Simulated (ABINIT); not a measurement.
## PbI2 (P-3m1): a self-consistent loop beyond G0W0, cycle by cycle

How far does self-consistency move the gap of PbI2 (P-3m1)?

Method: PBE and many-body steps on it, plane waves, in ABINIT 10.8.3.

### Step 1. Starting point

It takes space group P-3m1 (No. 164, trigonal). Conventional cell: a = 4.555 Å, b = 4.555 Å, c = 6.977 Å, α = 90.00°, β = 90.00°, γ = 120.00°. Nearest to Pb lie 6 I at 3.21 Å. I has 3 Pb at 3.21 Å nearest. Farther neighbours and most contacts between anions are not listed.

As a file:

```cif
data_structure
_symmetry_space_group_name_H-M 'P 1'
_symmetry_Int_Tables_number 1
_cell_length_a 4.5550
_cell_length_b 4.5550
_cell_length_c 6.9770
_cell_angle_alpha 90.000
_cell_angle_beta 90.000
_cell_angle_gamma 120.000
_cell_volume 125.36
loop_
_atom_site_label
_atom_site_type_symbol
_atom_site_fract_x
_atom_site_fract_y
_atom_site_fract_z
_atom_site_occupancy
Pb1 Pb 0.00000 0.00000 0.00000 1
I2 I 0.33333 0.66667 0.26500 1
I3 I 0.66667 0.33333 0.73500 1
```

The cell and positions come from the Crystallography Open Database and are kept as given unless a step says otherwise. Spin-orbit coupling is left out unless a step names it.

### Step 2. Empty states on the mesh, 3×3×2 mesh, 199 bands

This step: ABINIT 10.8.3; DFT, PBE, plane waves, norm-conserving pseudopotentials.

The sums over transitions need many empty states on a uniform mesh; this step solves for them.

File run.abi:

```
acell 3*1.0 Angstrom
rprim 
  4.554999999978 0.000000000005 0.000000000000
  -2.277499999993 3.944745714217 0.000000000000
  0.000000000000 0.000000000000 6.977000000000
ntypat 2
znucl 82 53
natom 3
typat 1 2 2
xred 
  0.000000000000 0.000000000000 0.000000000000
  0.333333333333 0.666666666667 0.265000000000
  0.666666666667 0.333333333333 0.735000000000
pp_dirpath "pseudos"
pseudos "Pb.upf, I.upf"
ecut 34
ngkpt 3 3 2
nshiftk 1
shiftk 0 0 0
kptopt 1
chksymbreak 0
iscf -2
irdden 1
istwfk *1
nband 199
nbdbuf 18
tolwfr 1e-09
nstep 60
prtvol 0
indata_prefix "in"
outdata_prefix "out"
tmpdata_prefix "tmp"
```

Started as:

```bash
$ OMP_NUM_THREADS=1 mpirun -n 8 abinit run.abi > log
```

Numbers of over 12 decimals in the logs are rounded to 6 here.

What it wrote:

```text
.Version 10.8.3 of ABINIT. v10.8.2 released Aug 2026.

 Symmetries : space group P-3 m 1 (#164); Bravais hP (primitive hexag.)
[... echo of the input left out ...]
== DATASET  1 ==================================================================
-   mpi_nproc: 8, omp_nthreads: 1 (-1 if OMP is not activated)
-    --> not optimal distribution: autoparal keyword recommended in input file <--

--- !DatasetInfo
iteration_state: {dtset: 1, }
dimensions: {natom: 3, nkpt: 6, mband: 199, nsppol: 1, nspinor: 1, nspden: 1, mpw: 8051, }
cutoff_energies: {ecut:  34.0, pawecutdg:  -1.0, }
[...]
2.20523    2.23108    2.24353    2.27996    2.31583    2.31583    2.31687    2.31687
   2.34680    2.35305    2.35305    2.40437    2.41044    2.41045    2.41688    2.41689
   2.44145    2.44150    2.45383    2.46105    2.46809    2.47429    2.51085
 prteigrs : prtvol=0 or 1, do not print more k-points.

== END DATASET(S) ==============================================================
================================================================================

 -outvars: echo values of variables after computation  --------
            nband         199
             nkpt           6
          spgroup         164
 [... the other variables as echoed above ...]

 Calculation completed.
```

Elapsed: 54 s, on 8 MPI ranks of AMD EPYC 9R45, shared host; peak memory 0.91 GiB.

Numbers from this step:

| Property | Result |
| --- | --- |
| gap | 2.233 eV |
| k of the valence top | 0, 0, 0.5 |
| k of the conduction bottom | 0, 0, 0.5 |
| least direct gap | 2.233 eV |
| k points computed | 6 |
| lowest point of the top converged band, above the valence top | 56.7025 eV |

On this mesh the gap is 2.233 eV.

The density comes from a self-consistent run that is not shown.

### Step 3. Screening, 3×3×2 mesh, 181 bands, screening to 108.8 eV

The RPA dielectric matrix is built and inverted for each q.

This step: RPA screening on PBE, plane waves, norm-conserving pseudopotentials.

run.abi, as its differences from that of step 2:

```diff
@@ -21,10 +21,11 @@
 chksymbreak 0
-iscf -2
-irdden 1
 istwfk *1
-nband 199
-nbdbuf 18
-tolwfr 1e-09
-nstep 60
-prtvol 0
+occopt 1
+irdwfk 1
+optdriver 3
+nband 181
+ecuteps 4
+inclvkb 2
+awtr 1
+symchi 1
 indata_prefix "in"
```

What it wrote:

```text
.Version 10.8.3 of ABINIT. v10.8.2 released Aug 2026.

 Symmetries : space group P-3 m 1 (#164); Bravais hP (primitive hexag.)
[... echo of the input left out ...]
== DATASET  1 ==================================================================
-   mpi_nproc: 8, omp_nthreads: 1 (-1 if OMP is not activated)

--- !DatasetInfo
iteration_state: {dtset: 1, }
dimensions: {natom: 3, nkpt: 6, mband: 181, nsppol: 1, nspinor: 1, nspden: 1, mpw: 8051, }
cutoff_energies: {ecut:  34.0, pawecutdg:  -1.0, }
electrons: {nelect:   7.20000000E+01, charge:   0.00000000E+00, occopt:   1.00000000E+00, tsmear:   1.00000000E-02, }

 SCREENING: Calculation of the susceptibility and dielectric matrices

 Based on a program developped by R.W. Godby, V. Olevano, G. Onida, and L. Reining.
 Incorporated in ABINIT by V. Olevano, G.-M. Rignanese, and M. Torrent.
.Using double precision arithmetic ; gwpc =  8

[... cell and pseudopotentials left out ...]
--------------------------------------------------------------------------------

 ==== K-mesh for the wavefunctions ====
 Number of points in the irreducible wedge :     6
[... list of points left out ...]
 Together with 12 symmetry operations and time-reversal symmetry
 yields    18 points in the full Brillouin Zone.

 ==== Q-mesh for the screening function ====
 Number of points in the irreducible wedge :     6
[... list of points left out ...]
 Together with 12 symmetry operations and time-reversal symmetry
 yields    18 points in the full Brillouin Zone.

 setmesh: FFT mesh size selected  =    27x   27x   48
          total number of points  =        34992

 vcoul_init : cutoff-mode = AUXILIARY_FUNCTION
 q-points for optical limit:   1
     1)      0.000010    0.000020    0.000030

- screening: taking advantage of time-reversal symmetry
- Maximum band index for partially occupied states nbvw = 36
- Remaining bands to be divided among processors   nbcw = 145
- Number of bands treated by each node ~18

 Number of electrons calculated from density =   72.0000; Expected =   72.0000
 average of density, n =  0.085106
 r_s =    1.4103
 omega_plasma =   28.1407 [eV]

 calculating chi0 at frequencies [eV] :
  1    0.000000E+00    0.000000E+00
  2    0.000000E+00    2.814074E+01

--------------------------------------------------------------------------------
  q-point number  1        q = ( 0.000000, 0.000000, 0.000000) [r.l.u.]
--------------------------------------------------------------------------------
[... chi0 elements left out ...]
 For q-point:  0.000010 0.000020 0.000030
  dielectric constant =   6.0830
  dielectric constant without local fields =   7.5481

  Average fulfillment of the sum rule on Im[epsilon] for q-point    1 :     63.52  [%]
[... wings left out ...]
  q-point number  2        q = ( 0.333333, 0.000000, 0.000000) [r.l.u.]
--------------------------------------------------------------------------------
[... chi0 elements left out ...]
  Average fulfillment of the sum rule on Im[epsilon] for q-point    2 :     68.39  [%]

 [... 4 further q-points ...]
```

Wall time 26 s (8 MPI ranks); peak memory 2.5 GiB; 3.5 min of CPU time.

This step gave:

* ε∞ with local fields, on this mesh, along the program's q direction: 6.083
* the same without local fields: 7.548
* plasma frequency: 28.14 eV
* plane waves in the screening matrix: 311

Local fields lower ε∞ by 19 %. On a Γ-centred mesh this coarse the value itself is usually too large, while a short band sum pulls it down.

### Step 4. G0W0

The self-energy is evaluated for the states that the input lists, and the levels follow from it, in one-shot runs by the linearised quasiparticle equation.

This step: G0W0 on PBE, plane waves, norm-conserving pseudopotentials.

run.abi, as its differences from that of step 3:

```diff
@@ -24,8 +24,17 @@
 irdwfk 1
-optdriver 3
+optdriver 4
 nband 181
+gwcalctyp 0
+ecutsigx 34
+symsigma 1
+nkptgw 2
+kptgw 
+  0.0000000000 0.0000000000 0.5000000000
+  0.0000000000 0.0000000000 0.0000000000
+bdgw 
+  34 39
+  34 39
 ecuteps 4
-inclvkb 2
-awtr 1
-symchi 1
+irdscr 1
+ppmodel 1
 indata_prefix "in"
```

What it wrote:

```text
.Version 10.8.3 of ABINIT. v10.8.2 released Aug 2026.

 Symmetries : space group P-3 m 1 (#164); Bravais hP (primitive hexag.)
[... echo of the input left out ...]
== DATASET  1 ==================================================================
-   mpi_nproc: 8, omp_nthreads: 1 (-1 if OMP is not activated)

--- !DatasetInfo
iteration_state: {dtset: 1, }
dimensions: {natom: 3, nkpt: 6, mband: 181, nsppol: 1, nspinor: 1, nspden: 1, mpw: 8051, }
cutoff_energies: {ecut:  34.0, pawecutdg:  -1.0, }
electrons: {nelect:   7.20000000E+01, charge:   0.00000000E+00, occopt:   1.00000000E+00, tsmear:   1.00000000E-02, }

 SIGMA: Calculation of the GW corrections

 Based on a program developped by R.W. Godby, V. Olevano, G. Onida, and L. Reining.
 Incorporated in ABINIT by V. Olevano, G.-M. Rignanese, and M. Torrent.
.Using double precision arithmetic ; gwpc =  8

[... cell and pseudopotentials left out ...]
--------------------------------------------------------------------------------

 ==== K-mesh for the wavefunctions ====
 Number of points in the irreducible wedge :     6
[... list of points left out ...]
 Together with 12 symmetry operations and time-reversal symmetry
 yields    18 points in the full Brillouin Zone.

 ==== Q-mesh for screening function ====
 Number of points in the irreducible wedge :     6
[... list of points left out ...]
 Together with 12 symmetry operations and time-reversal symmetry
 yields    18 points in the full Brillouin Zone.

 vcoul_init : cutoff-mode = AUXILIARY_FUNCTION
 q-points for optical limit:   1
     1)      0.000010    0.000020    0.000030
 setmesh: FFT mesh size selected  =    40x   40x   72
          total number of points  =       115200

 Number of electrons calculated from density =   72.0000; Expected =   72.0000
 average of density, n =  0.085106
 r_s =    1.4103
 omega_plasma =   28.1407 [eV]

 === KS Band Gaps ===
  >>>> For spin  1
   Minimum direct gap =   2.2328 [eV], located at k-point      :   0.0000  0.0000  0.5000
   Fundamental gap    =   2.2328 [eV], Top of valence bands at :   0.0000  0.0000  0.5000
                                       Bottom of conduction at :   0.0000  0.0000  0.5000
 SIGMA fundamental parameters:
 PLASMON POLE MODEL  1
 number of plane-waves for SigmaX                 8051
 number of plane-waves for SigmaC and W            311
 number of plane-waves for wavefunctions          8051
 number of bands                                   181
 number of independent spin polarizations            1
 number of spinorial components                      1
 number of k-points in IBZ                           6
 number of q-points in IBZ                           6
 number of symmetry operations                      12
 number of k-points in BZ                           18
 number of q-points in BZ                           18
 number of frequencies for dSigma/dE                 9
 frequency step for dSigma/dE [eV]                0.25
 number of omega for Sigma on real axis              0
 max omega for Sigma on real axis  [eV]           0.00
 zcut for avoiding poles [eV]                     0.10

 EPSILON^-1 parameters (SCR file):
 dimension of the eps^-1 matrix on file            311
 dimension of the eps^-1 matrix used               311
 number of plane-waves for wavefunctions          8051
 number of bands                                   181
 number of q-points in IBZ                           6
 number of frequencies                               2
 number of real frequencies                          1
 number of imag frequencies                          1

 matrix elements of self-energy operator (all in [eV])

 Perturbative Calculation

--- !SelfEnergy_ee
iteration_state: {dtset: 1, }
kpoint     : [   0.000,    0.000,    0.500, ]
spin       : 1
KS_gap     :    2.233
QP_gap     :    3.018
Delta_QP_KS:    0.785
data: !SigmaeeData |
     Band     E0 <VxcDFT>   SigX SigC(E0)      Z dSigC/dE  Sig(E)    E-E0       E
       34   3.210 -13.620 -16.287   1.937   0.797  -0.254 -14.202  -0.582   2.628
       35   3.210 -13.620 -16.287   1.937   0.797  -0.254 -14.202  -0.582   2.628
       36   3.967 -13.940 -15.801   1.366   0.805  -0.243 -14.337  -0.398   3.570
       37   6.200  -9.975  -6.274  -3.232   0.826  -0.211  -9.587   0.388   6.588
       38   7.162 -10.947  -7.105  -3.195   0.821  -0.219 -10.416   0.531   7.693
       39   7.162 -10.947  -7.105  -3.195   0.821  -0.219 -10.416   0.531   7.693

--- !SelfEnergy_ee
iteration_state: {dtset: 1, }
kpoint     : [   0.000,    0.000,    0.000, ]
spin       : 1
KS_gap     :    3.191
QP_gap     :    4.126
Delta_QP_KS:    0.934
data: !SigmaeeData |
     Band     E0 <VxcDFT>   SigX SigC(E0)      Z dSigC/dE  Sig(E)    E-E0       E
[...]
37   6.446 -10.164  -6.464  -3.199   0.823  -0.215  -9.751   0.413   6.859
       38   7.345 -11.219  -7.298  -3.232   0.818  -0.223 -10.656   0.563   7.908
       39   7.345 -11.219  -7.298  -3.232   0.818  -0.223 -10.656   0.563   7.908

== END DATASET(S) ==============================================================
================================================================================

 -outvars: echo values of variables after computation  --------
           etotal      0.0000000000E+00
            nband         181
             nkpt           6
          spgroup         164
 [... the other variables as echoed above ...]

 Calculation completed.
```

Elapsed: 7.9 s, on 8 MPI ranks; peak memory 1.9 GiB; 61 s of CPU time.

This step gave:

* G0W0 gap on the points computed: 3.018 eV
* starting gap on the mesh: 2.233 eV
* k of the valence top: 0, 0, 0.5
* k of the conduction bottom: 0, 0, 0.5
* Z at the valence top: 0.805
* Z at the conduction bottom: 0.826
* least direct G0W0 gap on the computed points: 3.018 eV

The gap on the mesh goes from 2.23 eV to 3.02 eV, a correction of +0.79 eV.

### Step 5. QSGW, cycle 1

This step: QSGW on PBE, plane waves, norm-conserving pseudopotentials.

run.abi, as its differences from that of step 4:

```diff
@@ -26,12 +26,20 @@
 nband 181
-gwcalctyp 0
+gwcalctyp 28
 ecutsigx 34
-symsigma 1
-nkptgw 2
+symsigma 0
+nkptgw 6
 kptgw 
+  0.0000000000 0.0000000000 0.0000000000
+  0.3333333333 0.0000000000 0.0000000000
+  0.3333333333 0.3333333333 0.0000000000
   0.0000000000 0.0000000000 0.5000000000
-  0.0000000000 0.0000000000 0.0000000000
+  0.3333333333 0.0000000000 0.5000000000
+  0.3333333333 0.3333333333 0.5000000000
 bdgw 
-  34 39
-  34 39
+  30 42
+  30 42
+  30 42
+  30 42
+  30 42
+  30 42
 ecuteps 4
@@ -39,2 +47,3 @@
 ppmodel 1
+rhoqpmix 0.3
 indata_prefix "in"
```

What it wrote:

```text
.Version 10.8.3 of ABINIT. v10.8.2 released Aug 2026.

 Symmetries : space group P-3 m 1 (#164); Bravais hP (primitive hexag.)
[... echo of the input left out ...]
== DATASET  1 ==================================================================
-   mpi_nproc: 8, omp_nthreads: 1 (-1 if OMP is not activated)

--- !DatasetInfo
iteration_state: {dtset: 1, }
dimensions: {natom: 3, nkpt: 6, mband: 181, nsppol: 1, nspinor: 1, nspden: 1, mpw: 8051, }
cutoff_energies: {ecut:  34.0, pawecutdg:  -1.0, }
electrons: {nelect:   7.20000000E+01, charge:   0.00000000E+00, occopt:   1.00000000E+00, tsmear:   1.00000000E-02, }

 SIGMA: Calculation of the GW corrections

 Based on a program developped by R.W. Godby, V. Olevano, G. Onida, and L. Reining.
 Incorporated in ABINIT by V. Olevano, G.-M. Rignanese, and M. Torrent.
.Using double precision arithmetic ; gwpc =  8

[... cell and pseudopotentials left out ...]
--------------------------------------------------------------------------------

 ==== K-mesh for the wavefunctions ====
 Number of points in the irreducible wedge :     6
[... list of points left out ...]
 Together with 12 symmetry operations and time-reversal symmetry
 yields    18 points in the full Brillouin Zone.

 ==== Q-mesh for screening function ====
 Number of points in the irreducible wedge :     6
[... list of points left out ...]
 Together with 12 symmetry operations and time-reversal symmetry
 yields    18 points in the full Brillouin Zone.

 vcoul_init : cutoff-mode = AUXILIARY_FUNCTION
 q-points for optical limit:   1
     1)      0.000010    0.000020    0.000030
 setmesh: FFT mesh size selected  =    40x   40x   72
          total number of points  =       115200

 Number of electrons calculated from density =   72.0000; Expected =   72.0000
[...]
KS_gap     :    3.907
QP_gap     :    5.176
Delta_QP_KS:    1.269
data: !SigmaeeData |
     Band     E_DFT   <VxcDFT>   E(N-1)  <Hhartree>   SigX  SigC[E(N-1)]    Z     dSigC/dE  Sig[E(N)]  DeltaE  E(N)_pert E(N)_diago
[...]
--- !SelfEnergy_ee
iteration_state: {dtset: 1, }
kpoint     : [   0.333,    0.333,    0.500, ]
spin       : 1
KS_gap     :    3.477
QP_gap     :    4.634
Delta_QP_KS:    1.157
data: !SigmaeeData |
     Band     E_DFT   <VxcDFT>   E(N-1)  <Hhartree>   SigX  SigC[E(N-1)]    Z     dSigC/dE  Sig[E(N)]  DeltaE  E(N)_pert E(N)_diago
[...]
41    11.733    -8.696    11.733    20.429    -4.292    -3.935     1.000     0.000    -8.227     0.469    12.202    12.207
       42    11.733    -8.696    11.733    20.429    -4.292    -3.934     1.000     0.000    -8.225     0.470    12.203    12.208

 New Fermi energy :        1.864962E-01 Ha ,    5.074819E+00 eV

 === QP Band Gaps ===
  >>>> For spin  1
   Minimum direct gap =   3.1898 [eV], located at k-point      :   0.0000  0.0000  0.5000
   Fundamental gap    =   3.1898 [eV], Top of valence bands at :   0.0000  0.0000  0.5000
                                       Bottom of conduction at :   0.0000  0.0000  0.5000

 writing QP data on file : out_QPS

 Convergence of QP corrections
 >>>>> For spin  1 <<<<<
.  kptgw no:  1; Maximum DeltaE = (********   0.000) for band index:  1
.  kptgw no:  2; Maximum DeltaE = (  -0.000********) for band index:  2
.  kptgw no:  3; Maximum DeltaE = (  -0.000  -0.000) for band index:  1
.  kptgw no:  4; Maximum DeltaE = (   0.488  -0.006) for band index:  2
.  kptgw no:  5; Maximum DeltaE = (   0.356  -0.001) for band index:  2
.  kptgw no:  6; Maximum DeltaE = (   0.447   0.001) for band index:  2

== END DATASET(S) ==============================================================
================================================================================

 -outvars: echo values of variables after computation  --------
           etotal      0.0000000000E+00
            nband         181
             nkpt           6
          spgroup         164
 [... the other variables as echoed above ...]

 Calculation completed.
```

Elapsed: 42 s, on 8 MPI ranks; peak memory 3.3 GiB; 5.6 min of CPU time.

Numbers from this step:

```yaml
quasiparticle_gap_on_the_mesh: 3.19 eV
gap_of_the_density_functional_on_the_mesh: 2.233 eV
k_of_the_valence_top: 0, 0, 0.5
k_of_the_conduction_bottom: 0, 0, 0.5
z_at_the_valence_top: 1
z_at_the_conduction_bottom: 1
least_direct_quasiparticle_gap_on_the_computed_points: 3.19 eV
```

Against G0W0 in ABINIT (3×3×2 mesh, 181 bands, screening to 108.8 eV, Godby-Needs plasmon pole), the gap moves by +0.172 eV.

(Continued in part 2 of 3.)

[Paths, hosts, dates, memory and timing lines, banners, echoed tables and standing remarks are left out of the program output.]

[Logs are printed without paths, hosts, clocks, repeated set-up lines and the standing remarks that a program may print on its own settings, such as how far it seeks lower states.]

[Runs of the session that timed out or met a known fault of the program may be left out.]

[Hosts, paths, dates, database ids (printed as entryN), source tags and the programs' standing remarks are cut or masked in the printed files.]

[G0W0 gaps are taken among the corrected bands and points alone; a level outside them can change the order at an edge.]

[Where the unnamed code stands beside ABINIT at settings called matched, ABINIT's density can come from a denser mesh and the files from another edition; pairs whose starting gaps differed by over 0.03 eV were left out, so agreement reads better than it is.]
